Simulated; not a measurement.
**Magnetic state of Mn3CuN from several starts**

Aim: find out whether Mn3CuN carries moments, and which collinear order costs least.

Program: an electronic-structure code. Level of theory: PBEsol; plane-wave spin-polarised DFT, collinear, PAW, self-consistent single point; PAW set soft_1. Results are calculated unless marked as measured.

## 1. Starting point

Symmetry: Pm-3m, No. 221, cubic system. Conventional cell: a = 3.829 Å, b = 3.829 Å, c = 3.829 Å, α = 90.00°, β = 90.00°, γ = 90.00°. Nearest to Mn lie 2 N at 1.91 Å. Cu has 12 Mn at 2.71 Å nearest. Nearest to N lie 6 Mn at 1.91 Å. Farther neighbours and most contacts between anions are not listed.

## 2. Order 1, typed as ferro +++

The first start has every moment pointing the same way.

input.yaml reads:

```yaml
crystal:
  lattice:
    - [3.828847, 0.0, 0.0]
    - [0.0, 3.828847, 0.0]
    - [0.0, 0.0, 3.828847]
  atoms:
    - { symbol: Mn, position: [0.0, 0.5, 0.5], spin: 3.5 }
    - { symbol: Mn, position: [0.5, 0.5, 0.0], spin: 3.5 }
    - { symbol: Mn, position: [0.5, 0.0, 0.5], spin: 3.5 }
    - { symbol: Cu, position: [0.0, 0.0, 0.0] }
    - { symbol: "N", position: [0.5, 0.5, 0.5] }
magnetization:
  spin_polarized: true
kpoints:
  mp_grid: { grid: [10, 10, 10] }
hamiltonian:
  xc: pbesol
  pseudopotentials: { kind: paw, paw: { folder: soft_1 }, xc_functional: pbe }
scf:
  occupations: { method: fermi_dirac, width: 0.1 }
  lower_state_search: "off"
checkpoint:
  write: ground.run
  compress: false
  write_wavefunctions: false
  write_every: 100000
```

Started as:

```sh
> dft run input.yaml --threads 4 --pin off --max-ram 8192MiB --backend cpu --events-out ev --progress --plain --runs-dir out
```

Then come: start 2: ferri ++−; order 3, typed as antiferro q=(0,1/2,1/2) +−+−+−; order 4, typed as antiferro q=(1/2,1/2,1/2) +−+−+−; start 5: antiferro q=(0,0,1/2) +−+−+−; ranking; do the couplings give these energies?. Settings of the main run: cutoff 420 eV, 10×10×10 k-mesh, Fermi-Dirac occupations, smearing width 0.1 eV, search for lower states off, start orbitals atoms, PAW set soft 1.

Before running: what should come out for the largest site moment in that state and net moment a cell in that state?

The site moments add up to 0.84 μB, near the cell's 0.92 μB; the rest lies between the atoms. Of the runs that finished, the ferrimagnetic state from the start «ferri ++−» lies lowest, with moments up to 2.41 μB, 2.0 meV a magnetic atom below the next, an antiferromagnetic state. A coupling run on the lowest state with moments reads a negative rotation (-391 meV a cell at q = (-0.50, 0.00, -0.50) of its cell, a point of a coarse mesh), so another order, collinear or not, may lie lower; for orders in the ranking the self-consistent energies outweigh this reading.

| Quantity | Value |
| --- | --- |
| lowest state found | ferrimagnetic (started as ferri ++−) |
| largest site moment in that state | 2.41 μB |
| net moment a cell in that state | 0.92 μB |
| next state | antiferromagnetic, 2.01 meV a magnetic atom higher |

The couplings rank the orders otherwise than the self-consistent runs; why was not tested.

Measured cost of this study's runs, whether or not they are used above (PBEsol, spin-polarised, Mn3CuN, cutoff 420 eV), all on 4 threads of Arm Neoverse V2, shared host:

| run | atoms | k-mesh | runs | wall time |
| --- | --- | --- | --- | --- |
| SCF | 5 | 10×10×10 | 2 | 6.6 to 17 s each |
| SCF | 10 | 10×5×10 | 1 | 63 s |
| SCF | 10 | 5×10×10 | 1 | 15 s |
| SCF | 10 | 10×10×5 | 1 | 41 s |
| SCF, exchange couplings and bands, from a saved state | 5 | 10×10×10 | 1 | 27 min |

Each time is that of one step. Some steps read the files of earlier runs, which need not all be listed here.

[Logs and program files are shortened in this print: banners, set-up blocks, solver, clock and traceback lines can be left out without a mark of their own.]

[Logs are printed without paths, hosts, clocks, repeated set-up lines and the standing remarks that a program may print on its own settings, such as how far it seeks lower states.]

[Hosts, paths, dates, database ids (printed as entryN), source tags and the programs' standing remarks are cut or masked in the printed files.]

[Where a cell is said to come from a database of computed structures, the database is the Materials Project.]
